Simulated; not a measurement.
# The substitutional impurity Pb_Ac in AcCl3 (P6_3/m) at charge 0, part 3 of 3

How does the lattice of AcCl3 (P6_3/m) respond to Pb_Ac at charge 0, and which states lie at the filling edge? The model is a cell of 48 host atoms with 1 Ac taken out and 1 Pb put in.

Plane-wave PAW DFT, r2SCAN; relaxation and single points of a defect supercell.

So far. Step 3 (Single point on the relaxed structure): Under r2SCAN at one point at (¼, ¼, ¼), the highest filled state is spin up, spread over 25 of 48 atoms, and the lowest empty one, 0.15 eV above it, is spin down, spread over 17 of 48 atoms.

### 4. A variation

Level of this step: plane-wave DFT, r2SCAN; single point of a neutral defect supercell on the structure relaxed with r2SCAN, settings changed.

The same structure is run with another model, to see what that does to the forces and levels; the change is named below.

q0_M1.try1/input.yaml reads:

```yaml
crystal:
  lattice:
    - [11.56053824, 6.67447992, 0.0]
    - [-11.56053829, 6.67447984, 0.0]
    - [0.0, 0.0, 9.13795447]
  atoms:
    - { symbol: Ac, position: [0.00286562, 0.33344307, 0.37593192] }
    - { symbol: Ac, position: [0.33337339, 0.00321112, 0.37593367] }
[... 2 atom lines left out ...]
    - { symbol: Ac, position: [0.33337183, 0.33358341, 0.12561781] }
[... 2 atom lines left out ...]
    - { symbol: Cl, position: [0.43443931, 0.26194008, 0.37759053] }
[... 7 atom lines left out ...]
    - { symbol: Cl, position: [0.16053385, 0.23269828, 0.37774746] }
[... 3 atom lines left out ...]
    - { symbol: Cl, position: [0.40537429, 0.5067629, 0.37746125] }
[... 8 atom lines left out ...]
    - { symbol: Pb, position: [0.33332373, 0.33433796, 0.62587134] }
[... 2 atom lines left out ...]
    - { symbol: Cl, position: [0.43393559, 0.26156238, 0.8730369] }
[... 1 atom line left out ...]
    - { symbol: Cl, position: [0.17683029, 0.43562271, 0.62522865] }
    - { symbol: Cl, position: [0.50888995, 0.10355421, 0.62485868] }
[... 1 atom line left out ...]
    - { symbol: Cl, position: [0.23137829, 0.07465236, 0.62477089] }
[... 2 atom lines left out ...]
    - { symbol: Cl, position: [0.16052258, 0.23291038, 0.87264536] }
[... 3 atom lines left out ...]
    - { symbol: Cl, position: [0.40550523, 0.50658287, 0.87302645] }
[... 2 atom lines left out ...]
    - { symbol: Cl, position: [0.59213943, 0.49035688, 0.62551512] }
    - { symbol: Cl, position: [0.9276408, 0.15801879, 0.62524004] }
  host:
    repeats: [1, 1, 2]
    atoms:
      - { symbol: Ac, position: [0.0, 0.33333333, 0.75] }
      - { symbol: Ac, position: [0.33333333, 0.0, 0.75] }
      # ... 22 more atoms of the perfect host
basis:
  ecutwfc: 500
  xc_grid: 2
hamiltonian:
  xc: r2scan
  pseudopotentials: { kind: paw, source: dft }
kpoints:
  mp_grid: { grid: [1, 1, 1], shift: [0.25, 0.25, 0.25] }
magnetization:
  spin_polarized: true
  initial_magnetization: 1
  spin_locking: { lock_magnetization: hard }
scf:
  occupations: { method: fixed }
  max_iter: 60
output:
  forces: true
  eigenvalues: true
  charged_corrections:
    epsilon: [3.43, 3.43, 3.72]
    static_epsilon: [7.27, 7.27, 9.66]
    defect_position: [0.333333, 0.333333, 0.625]
```

Started as:

```bash
$ dft run input.yaml --threads 4 --pin off --max-ram 7536MiB --backend cpu --events-out ev --progress --plain --runs-dir out
```

Numbers of over 12 decimals in the logs are rounded to 6 here.

Output:

```text
[...]
Crystal: 48 atoms, lattice volume = 1410.180 Å³
Basis set: ecut = 500 eV, 35895 PW (Γ), exchange–correlation on 240×240×150 points (8 copies of the dense FFT grid, shifted against one another)
Bands: 304, of which v1, the nominal top of the filled ones, is band 253 counted from 1 (252 counted from 0)
Symmetry: 1 space group operations
[...]
k-points: 1
[...]
Starting moments: Σ|m| = 1 μB on 48 of 48 sites
[...]
SCF iter   1: F=—  HF=-230971.339782 eV  |F-HF|=—  |Δ(HF+E_count)|=         —  Δρ=4.39e-2 (↑4.39e-2 ↓4.15e-2)  dr2=3.31e2  dr2_τ=1.24e0  dr2_m=1.98e-1  M=1.000 μB ∫|m|=1.070 μB  β_m=1.20  ethr=3.10e-3  ⟨swp⟩=17.0  Hψ=3826  notcnv=0  defer=93
[...]
SCF iter  21: F=-230906.744224 eV  HF=-230906.744224 eV  |F-HF|=5.82e-10  |Δ(HF+E_count)|=   2.03e-8  Δρ=4.80e-7 (↑3.97e-7 ↓4.80e-7)  dr2=9.87e-9  dr2_τ=1.43e-10  dr2_m=4.17e-10  M=1.000 μB ∫|m|=1.113 μB  ethr=7.60e-12  ⟨swp⟩=3.0  Hψ=1426  notcnv=0
SCF 1 converged in 21 iterations: F = -230906.744224 eV  dr2 = 9.87e-9
[...]
SCF converged after 21 iterations
Magnetization: 1.0000 μB (253.0000 up, 252.0000 down)
Absolute magnetization: 1.1153 μB (∫|ρ↑−ρ↓|, with the PAW one-centre terms)
[...]
Per-site moments (μB) at R_I (Å): [(-0.000410127, 1.242245), (-0.000488005, 1.243623), (-0.000511425, 1.242743), [... 45 left out ...]
Free energy (F): -230906.744224 eV
[...]
Internal energy: -230906.744224 eV  (E = F + TS)
E sigma→0 (E₀):  -230906.744224 eV
Fermi energy:    3.946536 (↑ 3.946469, ↓ 3.946536) eV
[...]
--- Forces (eV/Å), atoms counted from 1 ---
  atom   1  Ac     0.00115280     0.00709914    -0.00004128
  atom   2  Ac     0.00666080    -0.00729897     0.00092840
  [... 5 atoms left out ...]
  atom   8  Cl    -0.00418626     0.00061021     0.00959212
  [... 7 atoms left out ...]
  atom  16  Cl     0.00376725     0.00227967     0.00780392
  [... 3 atoms left out ...]
  atom  20  Cl     0.00098677    -0.00728066     0.00998352
  [... 8 atoms left out ...]
  atom  29  Pb     0.00617609    -0.00644952    -0.00449961
  [... 2 atoms left out ...]
  atom  32  Cl    -0.00333655     0.00105364    -0.00996706
  [... 1 atom left out ...]
  atom  34  Cl     0.00328709    -0.00406025    -0.00246483
  [... 2 atoms left out ...]
  atom  37  Cl    -0.01154649     0.00992207    -0.00119373
  [... 2 atoms left out ...]
  atom  40  Cl     0.00311008     0.00405043    -0.00763025
  [... 3 atoms left out ...]
  atom  44  Cl     0.00368634    -0.00259627    -0.00625098
  [... 2 atoms left out ...]
  atom  47  Cl    -0.00404898    -0.00708509    -0.00265900
  [... 1 atom left out ...]
  max |Σ_I F_I| component: 2.24e-4 eV/Å
--- Band table (eV) ---
[...]
```

It took 4.9 min on 4 threads of Arm Neoverse V1, shared host; peak memory 5.7 GiB.

In the SCF lines HF is the Harris–Foulkes energy and dr2 the Hartree energy of the density residual, in eV; the loop may stop once dr2 is under the threshold and the program's other checks hold. Hψ counts applications of the Hamiltonian.

The change under test: hamiltonian.pseudopotentials = {"kind": "paw", "source": "dft"}. Keys that steer the run, such as step limits, occupations and the start, can differ too, as the input shows.

With another functional, other potentials or another cell content the total energies don't compare. The largest force component is 0.012 eV/Å, against 0.013 at the end of the first run.

From the caveats of place-levels on the r2SCAN run of this state at one point at (¼, ¼, ¼), each cut to its opening words:

- charge 0 (1 μB): its displacements don't fall off away from the defect: farther atoms stand 0.028 Å off the host's places
- charge 0 (1 μB): flagged: stability check not made

### 5. Outcome

```json
{"charge": "0", "total moment": "1.00 μB, locked in the input", "energy gained in the first finished relaxation of this state as set up": "0.27 eV, from the randomly displaced start", "largest displacement from the ideal sites": "0.04 Å", "neighbours of Pb29": "Cl 3.00, Cl 3.01, Cl 3.02, Cl 3.02, Cl 3.03, Cl 3.03, Cl 3.03, Cl 3.03, Cl 3.03 Å", "move of Pb29 off its site": "0.01 Å", "highest filled state at the first k-point": "spin up, spread over 25 of 48 atoms", "lowest empty state at the first k-point": "0.15 eV above it, spin down, spread over 17 of 48 atoms", "largest moment in an atom's sphere": "0.12 μB on Pb29"}
```

In words: At charge 0 the cell relaxes by 0.27 eV from its start (a figure that depends in part on that start) in its first finished relaxation; after the last one (r2SCAN) atoms stand up to 0.04 Å from the ideal sites; at the first k-point the highest filled state is spread over 25 of 48 atoms and the lowest empty one lies 0.15 eV above it. place-levels (r2SCAN) holds charge 0 at 1 μB, and puts (0/−1) at 0.28 eV above the valence top, with a gap of 5.62 eV. The energy fell by 0.268 eV from the randomly displaced start; against the sites as typed, Ac26 ends farthest off, by 0.04 Å, once the mean shift is taken out. Under r2SCAN the spin or a carrier reads as spread out; as far as it is, those hyperfine couplings shrink as the cell grows and aren't those of a centre alone. What this leaves open: one k-point off the zone centre stands for the whole zone; r2SCAN makes the gap too small and tends to spread out bound carriers; spin–orbit coupling, which can matter with heavy atoms, is left out.

[Logs are printed without paths, hosts, clocks, repeated set-up lines and the standing remarks that a program may print on its own settings, such as how far it seeks lower states.]

[Hosts, paths, dates, database ids (printed as entryN), source tags and the programs' standing remarks are cut or masked in the printed files.]

[A defect's name tells the site on which it was built; relaxed atoms can leave that site.]

[For some hosts the program warned that the k-mesh of the response run may be too coarse for force constants and the static dielectric constant; such warnings are not shown here.]
